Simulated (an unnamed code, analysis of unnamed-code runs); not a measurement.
# Charge state −1 of Na_Zn in ZnS (F-43m), part 2 of 2

One charge state (−1) of a substitutional impurity in ZnS (F-43m), run in a cell of 64 host atoms with 1 Zn taken out and 1 Na put in.

unnamed code; plane-wave PAW DFT, PBE; relaxation and single points of a defect supercell at fixed charge in a uniform background.

So far: The starting structure; Relaxation, PBE.

### Step 3. Levels and charges at this geometry

Level of this step: plane-wave PAW DFT, PBE; single point of a charged defect supercell on the structure relaxed with PBE (unnamed code).

Defect states can disperse in a cell of this size, so the energy is taken again at a 2×2×2 shifted mesh, on the relaxed structure. This run also reports how far each state near the gap is spread.

The sampling is now a 2×2×2 shifted mesh.

qm1.point/input.yaml

```yaml
crystal:
  checkpoint: "../qm1.relax_smeared.run"
  host: checkpoint
total_charge: -1
basis:
  ecutwfc: 420
  xc_grid: 2
hamiltonian:
  xc: pbe
kpoints:
  mp_grid: { grid: [2, 2, 2], shift: [0.5, 0.5, 0.5] }
scf:
  occupations: { method: fermi_dirac, width: 0.01 }
  max_iter: 100
output:
  forces: true
  eigenvalues: true
  charged_corrections:
    epsilon: 5.95
    static_epsilon: 9.38
    defect_position: [0.5, 0.5, 0.5]
  eigenstates: { localisation: true }
  populations: true
  band_densities: [{ bands: [v1, v1] }, { bands: [c1, c1] }]
  write_density: true
  write_potential: true
  volumetric_format: npy
  elf: true
checkpoint:
  read: "../qm1.relax_smeared.run"
  write: "../qm1.point.run"
  compress: false
  write_wavefunctions: false
  write_every: 100000
```

The run is started by

```console
$ dft run input.yaml --threads 4 --pin off --max-ram 14131MiB --backend cpu --events-out ev --progress --plain --runs-dir out
```

Numbers of over 12 decimals in the logs are rounded to 6 here.

Log:

```text
[...]
crystal.checkpoint: the structure is that of <dir>, a `relax` run, at its step 4: its result, under pbe at a charge of -1 e; 64 atoms read, 0 with a starting moment; crystal.structure_sha256 for this input is
[...]
Crystal: 64 atoms, lattice volume = 1290.420 Å³
Basis set: ecut = 420 eV, 25269 PW (Γ), exchange–correlation on 150×150×150 points (8 copies of the dense FFT grid, shifted against one another)
Bands: 351, of which v1, the nominal top of the filled ones, is band 287 counted from 1 (286 counted from 0)
Symmetry: 1 space group operations
[...]
k-points: 4 of 8 (time reversal used)
[...]
Stability of the state it starts from, as read at its close in the unpolarized treatment: not read negative (Ritz values of 1 − χ₀K, real part plus size of imaginary part, from 1.1 to 1.2, by its mixing steps under no symmetry)
[...]
iter 1 solved again at ethr=4.70e-6 eV; its pass at ethr=3.10e-3 eV (dr2=2.70e-2 eV) is discarded
[...]
SCF iter   7: F=-133288.168469 eV  HF=-133288.168469 eV  |F-HF|=2.03e-8  |Δ(HF+E_count)|=   4.73e-7  Δρ=1.82e-6  dr2=3.06e-8  ethr=1.74e-11  ⟨swp⟩=13.0  Hψ=11055  notcnv=0
SCF 1 converged in 7 iterations: F = -133288.168469 eV  dr2 = 3.06e-8
[...]
SCF converged after 7 iterations
Free energy (F): -133288.168469 eV
[...]
Internal energy: -133288.168469 eV  (E = F + TS)
E sigma→0 (E₀):  -133288.168469 eV
Fermi energy:    6.855286 eV
[...]
--- Forces (eV/Å), atoms counted from 1 ---
  atom   1  Zn    -0.00059958    -0.00073576     0.00050920
  atom   2  Zn     0.00015217     0.00310392    -0.00412155
  [... 5 atoms left out ...]
  atom   8  S      0.01731745     0.01724433    -0.01753659
  [... 18 atoms left out ...]
  atom  27  Zn    -0.00302293     0.00293109     0.00721662
  atom  28  Zn    -0.00261676    -0.00695239    -0.00195724
  [... 2 atoms left out ...]
  atom  31  S      0.01815959    -0.01679489     0.01613799
  [... 14 atoms left out ...]
  atom  46  S     -0.01704133    -0.01830519    -0.01646508
  [... 6 atoms left out ...]
  atom  53  S     -0.01873361     0.01811329     0.01776618
  [... 3 atoms left out ...]
  atom  57  Na    -0.00185012     0.00139519     0.00070975
  atom  58  Zn     0.00771887     0.00250091    -0.00189011
  atom  59  Zn     0.00334988     0.00167835    -0.00736439
  atom  60  Zn     0.00230789     0.00692895    -0.00222809
  [... 4 atoms left out ...]
  max |Σ_I F_I| component: 1.94e-7 eV/Å
--- Charged-cell corrections in eV (Makov–Payne, q = -1.000 e, ε = 5.950 of the electrons, 9.380 with the ions) ---
[...]
E_corr1          = +0.315355  (monopole, q²α_M/2εL)
  F Makov-Payne    = n/a  (the rows are of the electrons' constant alone; dft place-levels tells what screens the charge)
[...]
--- Band table (eV) ---
[...]
[... further k-points left out ...]
--- Löwdin populations: 64 sites ---
  site symbol       q [e]
     0     Zn     10.7303
     1     Zn     10.7300
  [... 5 atoms left out ...]
     7      S      7.1205
  [... 18 atoms left out ...]
    26     Zn     10.7262
    27     Zn     10.7263
  [... 2 atoms left out ...]
    30      S      7.1204
  [... 14 atoms left out ...]
    45      S      7.1206
  [... 6 atoms left out ...]
    52      S      7.1209
  [... 3 atoms left out ...]
    56     Na      8.3973
    57     Zn     10.7263
    58     Zn     10.7262
    59     Zn     10.7262
  [... 4 atoms left out ...]
  spilling = 0.010720 (of n_electrons = 574.000000)
--- Band densities, each state counted as filled ---
  window                                       electrons  max residual (eV)  cut levels
  bands: [v1, v1]                               2.000000             2.6e-9           4
  bands: [c1, c1]                               2.000000             3.8e-4           0
```

Run time: 2.6 min. Hardware: 4 threads of Arm Neoverse V2, shared host; peak memory 7.4 GiB; 10 min of CPU time.

Reading the cycles: dr2 is the Hartree energy of the density residual (eV), the measure of convergence; HF is the Harris–Foulkes estimate of the energy, which meets the free energy F at convergence.

Under PBE at a 2×2×2 shifted mesh the largest force component on this structure is 0.02 eV/Å.

From eigenstates.tsv, first k-point; energies on the run's zero. The participation number counts the atoms that a state is spread over, of 64; bands count from 0.

| spin | band | energy (eV) | occupation | participation | largest share on | share |
| --- | --- | --- | --- | --- | --- | --- |
| both | 281 | 4.943 | 2.00 | 42.3 | S29 | 0.04 |
| both | 282 | 5.005 | 2.00 | 5.3 | S8 | 0.41 |
| both | 283 | 5.100 | 2.00 | 26.3 | S31 | 0.12 |
| both | 284 | 5.101 | 2.00 | 26.3 | S53 | 0.14 |
| both | 285 | 5.384 | 2.00 | 25.4 | S31 | 0.12 |
| both | 286 | 5.385 | 2.00 | 25.2 | S53 | 0.14 |
| both | 287 | 8.319 | 0.00 | 60.5 | Zn25 | 0.02 |
| both | 288 | 8.819 | 0.00 | 57.3 | Zn2 | 0.03 |
| both | 289 | 9.246 | 0.00 | 57.1 | Zn36 | 0.03 |
| both | 290 | 9.247 | 0.00 | 57.2 | Zn10 | 0.03 |
| both | 291 | 9.280 | 0.00 | 57.1 | Zn1 | 0.03 |

Under PBE at the first k-point of a 2×2×2 shifted mesh, the highest filled state is spread over 25 of 64 atoms, and the lowest empty one, 2.93 eV above it, is spread over 61 of 64 atoms.

Löwdin populations of the atoms near the centre, and their excess over far atoms of the same element, which can also hold differences between inequivalent host sites (the log counts sites from 0):

| atom | distance from the centre (Å) | electrons | excess |
| --- | --- | --- | --- |
| Na57 | 0.01 | 8.397 | - |
| S31 | 2.57 | 7.120 | 0.033 |
| S46 | 2.58 | 7.121 | 0.033 |
| S8 | 2.58 | 7.121 | 0.033 |
| S53 | 2.58 | 7.121 | 0.034 |
| Zn58 | 3.87 | 10.726 | -0.003 |
| Zn28 | 3.87 | 10.726 | -0.003 |
| Zn27 | 3.87 | 10.726 | -0.003 |

Smooth density of the highest filled band in the ac plane at fractional y = 0.500, through the centre, with atoms of Zn and Na within 0.45 Å of it.

Ten even steps from '_' (0.00 × 1e-2 Å⁻³) to '@' (2.76 × 1e-2 Å⁻³), each cell a mean:
```
==..__________________________::..__________________________::
______________________________________________________________
______________________________________________________________
______________________________________________________________
______________..______________________________..______________
____________..%%##__________________________::@@==____________
______________--==..________________________::==..____________
______________________________________________________________
________________________..____________________________________
________________________..__________....______________________
______________________________________________________________
==..__________________________....__________________________::
::____________________________..____________________________..
______________________________________________________________
________________________..__________....______________________
______________________________________________________________
______________________________________________________________
____________..####..________________________--@@==____________
____________..====__________________________..++--____________
______________________________________________________________
______________________________________________________________
______________________________________________________________
______________________________________________________________
@@::__________________________--::__________________________==
```
Columns run along a (10.9 Å), rows up along c (10.9 Å). Atoms in or near the plane, at fractional coordinates: Zn at (0.00, 0.00), Zn at (0.25, 0.25), Zn at (0.00, 0.50), Zn at (0.25, 0.75), Zn at (0.50, 0.00), Zn at (0.75, 0.25), Na at (0.50, 0.50), Zn at (0.75, 0.75).

Smooth density of the lowest empty band in the ac plane at fractional y = 0.500, through the centre, with atoms of Zn and Na within 0.45 Å of it.

Ten even steps from '_' (-2.45 × 1e-3 Å⁻³) to '@' (4.54 × 1e-3 Å⁻³), each cell a mean:
```
--==++++==============++##@@%%--++@@%%**================++++==
++++++==================++##@@@@@@%%**====================++++
++==========++++++========++**##**++==========++++============
==========++**####++==========++==========++**####**++========
========++####****##**++================++**##**####**++======
======++**##**::::**##++==============++**##==..--####++======
========++##**====**##++==============++**##++--++##**++======
==========++**######**++================++**######**++========
++++========++++++++======------------====++++++++==========++
%%##**==================----------------================++**%%
%%@@%%**==============--------------------============++##@@@@
__**@@##++==========----------==----------============**%%@@--
--##@@##++==========----------------------============**%%@@++
@@@@##++==============--------------------==============**%%@@
##**++==========++======--------------======++++==========++**
============++******++======--------======++******++==========
========++**##****##**++================++####**####++========
========**##**::::**##**==============++**##==..==####++======
========**##**----**##++================**##++--++####++======
========++**######**++==================++**########++========
==========++++****++========++++++==========++****++==========
++++======================++##%%%%**++======================++
++++++==================**%%@@%%%%@@##++==================++++
::==++++==============++##@@**__::@@@@**++==============++++--
```
Columns run along a (10.9 Å), rows up along c (10.9 Å). Atoms in or near the plane, at fractional coordinates: Zn at (0.00, 0.00), Zn at (0.25, 0.25), Zn at (0.00, 0.50), Zn at (0.25, 0.75), Zn at (0.50, 0.00), Zn at (0.75, 0.25), Na at (0.50, 0.50), Zn at (0.75, 0.75).

Electrostatic potential energy in the ac plane at fractional y = 0.500, through the centre, with atoms of Zn and Na within 0.45 Å of it. With pseudopotentials it is smooth inside the atoms' cores, unlike the true potential.

Ten even steps from '0' (-36 eV) to '9' (11 eV), each cell a mean:
```
0258999999998520037999999999731
4689999999999864578999999999875
8999999999999998999999999999999
9999998778999999999999878899999
9999974224899999999986323689999
9999961002699999999984000379999
9999962002799999999985101489999
9999987557899999999998655799999
9999999999999999999999999999999
7899999999999998899999999999988
2479999999999864479999999999853
0148999999999710048999999999730
0158999999999830158999999999731
4689999999999987789999999999875
9999999999999999999999999999999
9999998888999999999999878999999
9999985225899999999997323689999
9999961002699999999984000379999
9999962002699999999985101489999
9999986446899999999998545799999
9999999889999999999999989999999
7899999999999987789999999999988
2479999999999742258999999999853
0148999999998510027999999999730
```
Columns run along a (10.9 Å; values clipped at the 3rd and 97th percentile), rows up along c (10.9 Å). Atoms in or near the plane, at fractional coordinates: Zn at (0.00, 0.00), Zn at (0.25, 0.25), Zn at (0.00, 0.50), Zn at (0.25, 0.75), Zn at (0.50, 0.00), Zn at (0.75, 0.25), Na at (0.50, 0.50), Zn at (0.75, 0.75).

From the caveats of place-levels on the PBE run of this state at a 2×2×2 shifted mesh, each cut to its opening words:

- charge −1: it parts from the run at its places by a charge that spreads by about 4 Å along one vector (1.9 Å or more is wide), by its potential at epsilon 5.95, taken for [...]

### Step 4. Results

| Item | Value |
| --- | --- |
| charge | −1 |
| total moment | none, the run has no spin polarisation |
| energy gained in the first finished relaxation of this state as set up | 1.23 eV, from the randomly displaced start |
| largest displacement from the ideal sites | 0.22 Å |
| neighbours of Na57 | S 2.57, S 2.57, S 2.57, S 2.58, Zn 3.87, Zn 3.87, Zn 3.87, Zn 3.87, Zn 3.87, Zn 3.87, Zn 3.87, Zn 3.87, Zn 3.88, Zn 3.88 Å |
| move of Na57 off its site | 0.00 Å |
| highest filled state at the first k-point | spread over 25 of 64 atoms |
| lowest empty state at the first k-point | 2.93 eV above it, spread over 61 of 64 atoms |

At charge −1 the cell relaxes by 1.23 eV from its start (a figure that depends in part on that start) in its first finished relaxation; after the last one (PBE) atoms stand up to 0.22 Å from the ideal sites; at the first k-point the highest filled state is spread over 25 of 64 atoms and the lowest empty one lies 2.93 eV above it. place-levels (PBE) holds charge −1 at 0 μB, and puts (0/−1) at 0.12 eV above the valence top, with a gap of 2.02 eV. The energy fell by 1.234 eV from the randomly displaced start; against the sites as typed, S53 ends farthest off, by 0.22 Å, once the mean shift is taken out. Against a neutral run at the same places, place-levels reads the difference in charge as wide (3.97 Å where it is widest against the cell, wide from 1.89 Å); the carrier so read can be that of either run. Keep in mind: PBE makes the gap too small and tends to spread out bound carriers.

[Logs are printed without paths, hosts, clocks, repeated set-up lines and the standing remarks that a program may print on its own settings, such as how far it seeks lower states.]

[Hosts, paths, dates, database ids (printed as entryN), source tags and the programs' standing remarks are cut or masked in the printed files.]

[A defect's name tells the site on which it was built; relaxed atoms can leave that site.]

[For some hosts the program warned that the k-mesh of the response run may be too coarse for force constants and the static dielectric constant; such warnings are not shown here.]
